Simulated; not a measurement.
# Monolayer H-WS2: surface electronic structure, part 3 of 3

How far below the vacuum do the levels of monolayer H-WS2 lie, and where along the normal do they sit?

From the literature, measured:
- Spin–orbit splitting, valence band splitting at K: 0.42 eV (k-resolved PEEM (microARPES), EDC fits; transferred single layer on hBN flake, annealed in UHV). “Imaging microscopic electronic contrasts at the interface of single-layer WS2 with oxide and boron nitride substrates”, 2019, arxiv:1903.10400.
- Band energy, valence band maximum at K above the local valence band maximum at Gamma: 0.2 eV (k-resolved PEEM (microARPES), EDC fits; transferred single layer; same offset found on SiO2, TiO2 and hBN; one value quoted for all three substrates (hBN, SiO2, TiO2); bands strongly broadened on the oxides). “Imaging microscopic electronic contrasts at the interface of single-layer WS2 with oxide and boron nitride substrates”, 2019, arxiv:1903.10400.
- Band energy, valence band top at K above that at Gamma, twist angle 16 deg: 0.25 eV (nano-ARPES; CVD monolayer flake 3 transferred onto epitaxial graphene; 70 K; Strained flake on graphene; this energy difference is strain sensitive and was used to determine the strain from DFT). “Strain and Spin-Orbit Coupling Engineering in Twisted WS2/Graphene Heterobilayer”, 2021, pmc:8625993.

DFT, PBEsol, plane-wave PAW, default files, scalar-relativistic (the session's first sound run).

So far, gap on the k-mesh (eV): step 3 (relaxation) 1.99; step 4 (layer-resolved bands, DOS and potential) 1.99.

## 5. With spin–orbit coupling

This step: DFT, PBEsol, plane-wave PAW, default files, with spin-orbit coupling.

Spin–orbit coupling splits and shifts levels of heavy atoms, so the bands are solved again with spinors.

File input.yaml:

```yaml
crystal:
  lattice:
    - [3.1236822711, 0.0, 0.0]
    - [-1.5618411356, 2.7051882001, 0.0]
    - [0.0, 0.0, 18.1272518865]
  atoms:
    - { symbol: S, position: [0.6666666667, 0.3333333333, 0.5868173197] }
    - { symbol: W, position: [0.3333333333, 0.6666666667, 0.500068464] }
    - { symbol: S, position: [0.6666666667, 0.3333333333, 0.4133158603] }
kpoints:
  mp_grid: { grid: [12, 12, 1] }
  band_path:
    path:
      - [0.3333333333333, 0.3333333333333, 0.0]
      - [0.0, 0.0, 0.0]
      - [0.5, 0.0, 0.0]
      - [0.3333333333333, 0.3333333333333, 0.0]
    npoints: 20
scf:
  occupations: { method: fermi_dirac, width: 0.02 }
  n_extra_bands: 16
hamiltonian:
  xc: pbesol
  pseudopotentials: { kind: paw_fr }
output:
  forces: true
  write_potential: true
  volumetric_format: []
  fatbands: true
magnetization:
  noncollinear: true
  spin_orbit: true
```

Run with:

```console
dft run input.yaml --threads 2 --pin off --max-ram 4096MiB --backend cpu --events-out ev --progress --plain --runs-dir out
```

Numbers of over 12 decimals in the logs are rounded to 6 here.

Output:

```text
[...]
non-collinear run that drives no moment, with spin-orbit: no starting moment large enough to seed its density (crystal.atoms[].spin), no starting occupations that ask for one, no magnetisation constraint and no magnetic field, so the semilocal B_xc is pinned to zero
Crystal: 3 atoms, lattice volume = 153.178 Å³
Basis set: ecut = 420 eV, 2989 PW (Γ), exchange–correlation on 48×48×250 points (8 copies of the dense FFT grid, shifted against one another)
Bands: 42, of which v1, the nominal top of the filled ones, is band 26 counted from 1 (25 counted from 0)
Symmetry: 12 space group operations + 12 with time reversal
[...]
k-points: 19 of 144 (time reversal used)
Projection manifold: j_resolved (fully-relativistic pseudo-atomic orbitals)
[...]
SCF iter   1: F=—  HF=-12053.594370 eV  |F-HF|=—  |Δ(HF+E_count)|=         —  Δρ=2.63e-2  dr2=1.27e0  dr2_m=0.00e0 (ungated)  ethr=3.10e-3  |M|=0.00e0 ∫|m|=0.00e0 μB  |m|>n=0.0e0 m-floor=0.0e0 τ_xc=0.0e0  β_m=0.30  ⟨swp⟩=12.3  Hψ=5825  notcnv=0  defer=58
[...]
SCF iter  10: F=-12053.167895 eV  HF=-12053.167895 eV  |F-HF|=9.66e-9  |Δ(HF+E_count)|=   6.15e-8  Δρ=2.23e-6  dr2=1.13e-8  dr2_m=0.00e0 (ungated)  ethr=3.85e-10  |M|=0.00e0 ∫|m|=0.00e0 μB  |m|>n=0.0e0 m-floor=0.0e0 τ_xc=0.0e0  ⟨swp⟩=25.7  Hψ=7999  notcnv=0
SCF 1 converged in 10 iterations: F = -12053.167895 eV  dr2 = 1.13e-8
[...]
SCF converged after 10 iterations
Magnetization: |M| = 0.0000 μB,  M = (+0.0000, +0.0000, +0.0000) μB
Absolute magnetization: 0.0000 μB (∫|m|)
  site 0: m = (+0.0000, +0.0000, +0.0000) μB, |m| = 0.0000 μB  (R = 0.99 Å)
  site 1: m = (+0.0000, +0.0000, +0.0000) μB, |m| = 0.0000 μB  (R = 0.99 Å)
  site 2: m = (+0.0000, +0.0000, +0.0000) μB, |m| = 0.0000 μB  (R = 0.99 Å)
Free energy (F): -12053.167895 eV
[...]
Internal energy: -12053.167895 eV  (E = F + TS)
E sigma→0 (E₀):  -12053.167895 eV
Fermi energy:    1.111209 eV
[...]
--- Forces (eV/Å), atoms counted from 1 ---
  atom   1  S      0.00000000     0.00000000     0.04492296
  atom   2  W      0.00000000     0.00000000     0.00000000
  atom   3  S      0.00000000     0.00000000    -0.04492296
  max |Σ_I F_I| component: 4.63e-17 eV/Å
--- Band table (eV; the first three rows and the last of 19) ---
  k-point 0: bands = [... 22 lower, -1.3180, -1.3180, -0.0906, -0.0906, 3.0537, 3.0537, 3.1035, 3.1035, ... 12 higher]
  k-point 1: bands = [... 22 lower, -1.2720, -1.2720, -0.1360, -0.1360, 2.8711, 2.8711, 3.0589, 3.0589, ... 12 higher]
  k-point 2: bands = [... 22 lower, -1.3226, -1.3226, -0.3695, -0.3695, 2.4226, 2.4226, 2.9504, 2.9504, ... 12 higher]
  k-point 18: bands = [... 22 lower, -2.4079, -2.3388, -0.1095, 0.2998, 2.0764, 2.1188, 3.3336, 3.3765, ... 12 higher]
```

Wall time 85 s (2 threads of AMD EPYC 7R43, shared host); peak memory 0.79 GiB.

This step gave:

```yaml
free_energy: -12053.1679 eV
fermi_energy: 1.111 eV
gap_on_the_k_mesh: 1.645 eV
gap_on_the_path: 1.645 eV
least_direct_gap_on_the_path: 1.777 eV
valence_top_on_path: 0 eV
ionisation_potential_upper_face: 5.500 eV
upper_vacuum_level_less_the_lowest_empty_level_kohn_sham_affinity: 3.855 eV
ionisation_potential_lower_face: 5.500 eV
```

The electronic bands at the labelled points (eV, zero at the valence-band maximum; v1 is the highest filled band, c1 the lowest empty one):

```tsv
point	v4	v3	v2	v1	c1	c2	c3	c4
K	-2.71	-2.64	-0.41	0.00	1.78	1.82	3.03	3.08
halfway	-1.60	-1.54	-1.22	-0.99	1.65	1.89	2.67	2.67
Γ	-1.62	-1.62	-0.39	-0.39	2.75	2.75	2.80	2.80
halfway	-1.89	-1.89	-1.15	-1.15	2.02	2.02	2.50	2.50
M	-1.44	-1.44	-1.09	-1.09	2.80	2.80	3.30	3.30
halfway	-2.44	-2.43	-0.81	-0.48	2.42	2.61	3.27	3.55
K	-2.71	-2.64	-0.41	0.00	1.78	1.82	3.03	3.08
```

The two runs compared:

```tsv
quantity	this run	base run	difference
ionisation potential, upper face (eV)	5.4999	5.7128	-0.213
upper vacuum level less the lowest empty level (Kohn–Sham affinity) (eV)	3.8551	3.7231	0.132
gap on the k-mesh (eV)	1.6448	1.9897	-0.345
```

One result that differs is the gap on the k-mesh, 1.64 eV against 1.99 eV.

## 6. Density and potential on the grid

This step: DFT, PBEsol, plane-wave PAW, default files, scalar-relativistic.

The density, the localisation function and the potential are written on the grid, to look at the bonding.

File input.yaml:

```yaml
crystal:
  lattice:
    - [3.1236822711, 0.0, 0.0]
    - [-1.5618411356, 2.7051882001, 0.0]
    - [0.0, 0.0, 18.1272518865]
  atoms:
    - { symbol: S, position: [0.6666666667, 0.3333333333, 0.5868173197] }
    - { symbol: W, position: [0.3333333333, 0.6666666667, 0.500068464] }
    - { symbol: S, position: [0.6666666667, 0.3333333333, 0.4133158603] }
kpoints:
  mp_grid: { grid: [12, 12, 1] }
scf:
  occupations: { method: fermi_dirac, width: 0.02 }
  n_extra_bands: 8
hamiltonian:
  xc: pbesol
  pseudopotentials: { kind: paw }
output:
  forces: true
  write_density: true
  write_potential: true
  elf: true
  volumetric_format: npy
```

Output:

```text
[...]
Crystal: 3 atoms, lattice volume = 153.178 Å³
Basis set: ecut = 420 eV, 2989 PW (Γ), exchange–correlation on 48×48×250 points (8 copies of the dense FFT grid, shifted against one another)
Bands: 21, of which v1, the nominal top of the filled ones, is band 13 counted from 1 (12 counted from 0)
Symmetry: 12 space group operations
[...]
k-points: 19 of 144 (time reversal used)
[...]
SCF iter   1: F=—  HF=-12029.060824 eV  |F-HF|=—  |Δ(HF+E_count)|=         —  Δρ=5.70e-3  dr2=1.17e-1  ethr=1.77e-3  ⟨swp⟩=9.4  Hψ=2842  notcnv=0
[...]
SCF iter   8: F=-12029.049578 eV  HF=-12029.049578 eV  |F-HF|=1.71e-9  |Δ(HF+E_count)|=   1.23e-8  Δρ=5.09e-7  dr2=3.50e-10  ethr=1.79e-10  ⟨swp⟩=11.4  Hψ=2996  notcnv=0
SCF 1 converged in 8 iterations: F = -12029.049578 eV  dr2 = 3.50e-10
[...]
SCF converged after 8 iterations
[...]
Free energy (F): -12029.049578 eV
[...]
Internal energy: -12029.049578 eV  (E = F + TS)
E sigma→0 (E₀):  -12029.049578 eV
Fermi energy:    1.070236 eV
[...]
--- Forces (eV/Å), atoms counted from 1 ---
  atom   1  S     -0.00000000     0.00000000     0.04957814
  atom   2  W      0.00000000     0.00000000     0.00000000
  atom   3  S     -0.00000000     0.00000000    -0.04957814
  max |Σ_I F_I| component: 3.24e-17 eV/Å
--- Band table (eV; the first three rows and the last of 19) ---
  k-point 0: bands = [... 9 lower, -2.1780, -1.4322, -1.4322, -0.1273, 3.1322, 3.1322, 3.2911, 3.2911, ... 4 higher]
  k-point 1: bands = [... 9 lower, -2.5435, -1.6272, -1.2848, -0.1677, 2.9595, 3.0179, 3.1776, 3.3595, ... 4 higher]
  k-point 2: bands = [... 9 lower, -2.2738, -2.0786, -1.3183, -0.3931, 2.4636, 2.9359, 3.0184, 3.8732, ... 4 higher]
  k-point 18: bands = [... 9 lower, -3.8236, -3.2731, -2.3699, 0.0867, 2.1227, 3.3398, 4.2879, 5.9685, ... 4 higher]
```

Run time: 4.2 s. Hardware: 2 threads; peak memory 0.45 GiB; 8.1 s of CPU time.

This step gave:

| Property | Result |
| --- | --- |
| free energy | -12029.0496 eV |
| Fermi energy | 1.070 eV |
| gap on the k-mesh | 1.990 eV |
| ionisation potential, upper face | 5.713 eV |
| upper vacuum level less the lowest empty level (Kohn–Sham affinity) | 3.723 eV |
| ionisation potential, lower face | 5.713 eV |

ELF in the ca plane at fractional y = 0.333, with atoms of S within 0.2 Å of it. It is the smooth field of the valence electrons, not physical close to the nuclei.

Ten even steps from '0' (0.00) to '9' (0.94), each cell a mean:
```
00000000000001478888622478898631000000000000
00000000000014799746732574599862000000000000
00000000000015899604632561299963000000000000
00000000000014799857732575699852000000000000
00000000000001478888522378888520000000000000
00000000000000013454223235542100000000000000
00000000000000000122134212110000000000000000
00000000000000124565222246653100000000000000
```
Columns run along c (18.1 Å), rows up along a (3.1 Å). Atoms in or near the plane, at fractional coordinates: S at (0.59, 0.67), S at (0.41, 0.67).

Electrostatic potential energy in the ca plane at fractional y = 0.333, with atoms of S within 0.2 Å of it. With pseudopotentials it is smooth inside the atoms' cores, unlike the true potential.

Values in eV, 5 rows by 16 columns, each cell a mean:
```
  6   6   6   6   6   4 -21  -8  -5 -23   1   6   6   6   6   6
  6   6   6   6   6   2 -31 -15  -8 -33  -4   6   6   6   6   6
  6   6   6   6   6   4 -22  -9  -6 -24   1   6   6   6   6   6
  6   6   6   6   6   5   1  -8 -10   0   5   6   6   6   6   6
  6   6   6   6   6   5   1  -7 -10   1   5   6   6   6   6   6
```
Columns run along c (18.1 Å; values clipped at the 3rd and 97th percentile), rows up along a (3.1 Å). Atoms in or near the plane, at fractional coordinates: S at (0.59, 0.67), S at (0.41, 0.67).

Valence density in the ca plane at fractional y = 0.333, with atoms of S within 0.2 Å of it. It is the smooth field of the valence electrons, not physical close to the nuclei.

Ten even steps from '0' (0.0 e/Å³) to '9' (1.1 e/Å³), each cell a mean:
```
00000000000000003687433468741000000000000000
00000000000000016979632488883000000000000000
00000000000000027828732484494100000000000000
00000000000000015989632489883000000000000000
00000000000000002576433457641000000000000000
00000000000000000123356432210000000000000000
00000000000000000112378421100000000000000000
00000000000000001233355433210000000000000000
```
Columns run along c (18.1 Å), rows up along a (3.1 Å). Atoms in or near the plane, at fractional coordinates: S at (0.59, 0.67), S at (0.41, 0.67).

## 7. Spin texture

This step: DFT, PBEsol, plane-wave PAW, default files, with spin-orbit coupling.

With spinors each state has a spin direction, which spin-resolved photoemission measures; a small grid round the zone centre shows its winding.

File input.yaml:

```yaml
crystal:
  lattice:
    - [3.1236822711, 0.0, 0.0]
    - [-1.5618411356, 2.7051882001, 0.0]
    - [0.0, 0.0, 18.1272518865]
  atoms:
    - { symbol: S, position: [0.6666666667, 0.3333333333, 0.5868173197] }
    - { symbol: W, position: [0.3333333333, 0.6666666667, 0.500068464] }
    - { symbol: S, position: [0.6666666667, 0.3333333333, 0.4133158603] }
kpoints:
  mp_grid: { grid: [12, 12, 1] }
  band_path:
    path:
      - [-0.0745724, -0.0272954, 0.0]
      - [-0.0559293, -0.036617, 0.0]
      - [-0.0372862, -0.0459385, 0.0]
      - [-0.0186431, -0.0552601, 0.0]
      - [0.0, -0.0645816, 0.0]
      - [0.0186431, -0.0739032, 0.0]
      # [... 73 more points ...]
      - [0.0559293, 0.036617, 0.0]
      - [0.0745724, 0.0272954, 0.0]
    npoints: 1
scf:
  occupations: { method: fermi_dirac, width: 0.02 }
  n_extra_bands: 16
hamiltonian:
  xc: pbesol
  pseudopotentials: { kind: paw_fr }
output:
  forces: true
  write_potential: true
  volumetric_format: []
  fatbands: true
magnetization:
  noncollinear: true
  spin_orbit: true
```

Output:

```text
[...]
Crystal: 3 atoms, lattice volume = 153.178 Å³
Basis set: ecut = 420 eV, 2989 PW (Γ), exchange–correlation on 48×48×250 points (8 copies of the dense FFT grid, shifted against one another)
Bands: 42, of which v1, the nominal top of the filled ones, is band 26 counted from 1 (25 counted from 0)
Symmetry: 12 space group operations + 12 with time reversal
[...]
k-points: 19 of 144 (time reversal used)
Projection manifold: j_resolved (fully-relativistic pseudo-atomic orbitals)
[...]
SCF iter   1: F=—  HF=-12053.594370 eV  |F-HF|=—  |Δ(HF+E_count)|=         —  Δρ=2.63e-2  dr2=1.27e0  dr2_m=0.00e0 (ungated)  ethr=3.10e-3  |M|=0.00e0 ∫|m|=0.00e0 μB  |m|>n=0.0e0 m-floor=0.0e0 τ_xc=0.0e0  β_m=0.30  ⟨swp⟩=12.3  Hψ=5825  notcnv=0  defer=58
[...]
SCF iter  10: F=-12053.167895 eV  HF=-12053.167895 eV  |F-HF|=9.66e-9  |Δ(HF+E_count)|=   6.15e-8  Δρ=2.23e-6  dr2=1.13e-8  dr2_m=0.00e0 (ungated)  ethr=3.85e-10  |M|=0.00e0 ∫|m|=0.00e0 μB  |m|>n=0.0e0 m-floor=0.0e0 τ_xc=0.0e0  ⟨swp⟩=25.7  Hψ=7999  notcnv=0
SCF 1 converged in 10 iterations: F = -12053.167895 eV  dr2 = 1.13e-8
[...]
SCF converged after 10 iterations
Magnetization: |M| = 0.0000 μB,  M = (+0.0000, +0.0000, +0.0000) μB
Absolute magnetization: 0.0000 μB (∫|m|)
  site 0: m = (+0.0000, +0.0000, +0.0000) μB, |m| = 0.0000 μB  (R = 0.99 Å)
  site 1: m = (+0.0000, +0.0000, +0.0000) μB, |m| = 0.0000 μB  (R = 0.99 Å)
  site 2: m = (+0.0000, +0.0000, +0.0000) μB, |m| = 0.0000 μB  (R = 0.99 Å)
Free energy (F): -12053.167895 eV
[...]
Internal energy: -12053.167895 eV  (E = F + TS)
E sigma→0 (E₀):  -12053.167895 eV
Fermi energy:    1.111209 eV
[...]
--- Forces (eV/Å), atoms counted from 1 ---
  atom   1  S      0.00000000     0.00000000     0.04492296
  atom   2  W      0.00000000     0.00000000     0.00000000
  atom   3  S      0.00000000     0.00000000    -0.04492296
  max |Σ_I F_I| component: 4.63e-17 eV/Å
--- Band table (eV; the first three rows and the last of 19) ---
  k-point 0: bands = [... 22 lower, -1.3180, -1.3180, -0.0906, -0.0906, 3.0537, 3.0537, 3.1035, 3.1035, ... 12 higher]
  k-point 1: bands = [... 22 lower, -1.2720, -1.2720, -0.1360, -0.1360, 2.8711, 2.8711, 3.0589, 3.0589, ... 12 higher]
  k-point 2: bands = [... 22 lower, -1.3226, -1.3226, -0.3695, -0.3695, 2.4226, 2.4226, 2.9504, 2.9504, ... 12 higher]
  k-point 18: bands = [... 22 lower, -2.4079, -2.3388, -0.1095, 0.2998, 2.0764, 2.1188, 3.3336, 3.3765, ... 12 higher]
```

It took 83 s on 2 threads; peak memory 0.86 GiB.

Numbers from this step:

| Property | Result |
| --- | --- |
| free energy | -12053.1679 eV |
| Fermi energy | 1.111 eV |
| gap on the k-mesh | 1.645 eV |
| ionisation potential, upper face | 5.500 eV |
| upper vacuum level less the lowest empty level (Kohn–Sham affinity) | 3.855 eV |
| ionisation potential, lower face | 5.500 eV |

Band 25 along the map's middle row and column:

```tsv
kx (1/Å)	ky (1/Å)	E (eV)	<σx>	<σy>	<σz>
0.00	-0.15	-0.42	-0.93	-0.11	0.26
0.00	-0.11	-0.40	-0.44	-0.79	-0.36
0.00	-0.07	-0.40	0.39	-0.47	0.74
0.00	-0.04	-0.39	0.45	0.74	-0.43
-0.15	0.00	-0.42	0.00	0.00	0.95
-0.11	0.00	-0.40	0.00	0.00	0.95
-0.07	0.00	-0.40	0.00	0.00	0.94
-0.04	0.00	-0.39	0.00	0.00	0.94
0.00	0.00	-0.39	-0.71	-0.66	-0.07
0.04	0.00	-0.39	0.00	0.00	-0.94
0.07	0.00	-0.40	0.00	0.00	-0.94
0.11	0.00	-0.40	0.00	0.00	-0.95
0.15	0.00	-0.42	0.00	0.00	-0.95
0.00	0.04	-0.39	-0.93	0.21	-0.20
0.00	0.07	-0.40	0.03	0.85	-0.46
0.00	0.11	-0.40	-0.82	-0.47	-0.22
0.00	0.15	-0.42	-0.57	-0.65	0.44
```

Over the map, band 25 has a mean tangential spin of +0.02, a mean radial spin of +0.01 and a mean |σz| of 0.88, mostly out of the plane. Bands are counted by energy, so a crossing mixes characters, and in degenerate pairs only the sum is defined.

## 8. Outcome

* ionisation potential: 5.71 eV
* electron affinity (Kohn–Sham): 3.72 eV

The valence top of monolayer H-WS2 lies 5.71 eV below the vacuum and the lowest empty level 3.72 eV without spin–orbit coupling (5.50 and 3.86 eV with it). The gap on the path is indirect, from K to a point between K and Γ; with spin–orbit coupling it is indirect, from K to a point between K and Γ, 1.64 eV. The scalar-relativistic gap is 0.69 eV wider than in the crystal as given, the usual direction, since the bands that disperse along the stacking narrow in few sheets; relaxation of the sheet may add to it. At 1486.7 eV the valence spectrum has its highest listed peaks within 13 eV at 0.8 eV (W 5d), 2.1 eV (W 5d), 3.5 eV (W 5d), 4.4 eV (W 5d) and 12.6 eV (S 3s). The shell named is the one with most of the intensity, cross sections included, not always the one with most states there. With spin-orbit coupling on, the ionisation potential moves from 5.71 to 5.50 eV. Against experiment, the spin–orbit splitting of the valence top at K is 0.41 eV here and 0.42 eV measured (“Imaging microscopic electronic contrasts at the interface of single-layer WS2 with oxide and boron nitride substrates”, 2019, arxiv:1903.10400), alike to 0.05 eV. Against experiment, the valence top at K less that at Γ, with spin–orbit coupling, is 0.39 eV here and 0.20 eV measured (“Imaging microscopic electronic contrasts at the interface of single-layer WS2 with oxide and boron nitride substrates”, 2019, arxiv:1903.10400), 0.19 eV higher in the calculation. The measured sheets lay on substrates, which the free-standing cell leaves out. The affinity uses the Kohn–Sham gap, which is too small, so the true affinity is lower and the true ionisation potential usually higher.

[Logs are printed without paths, hosts, clocks, repeated set-up lines and the standing remarks that a program may print on its own settings, such as how far it seeks lower states.]

[Hosts, paths, dates, database ids (printed as entryN), source tags and the programs' standing remarks are cut or masked in the printed files.]

[Maps of the electrostatic potential energy from the program leave out the sawtooth potential of an applied field or a dipole correction, so their vacuum need not be flat; work functions include it.]
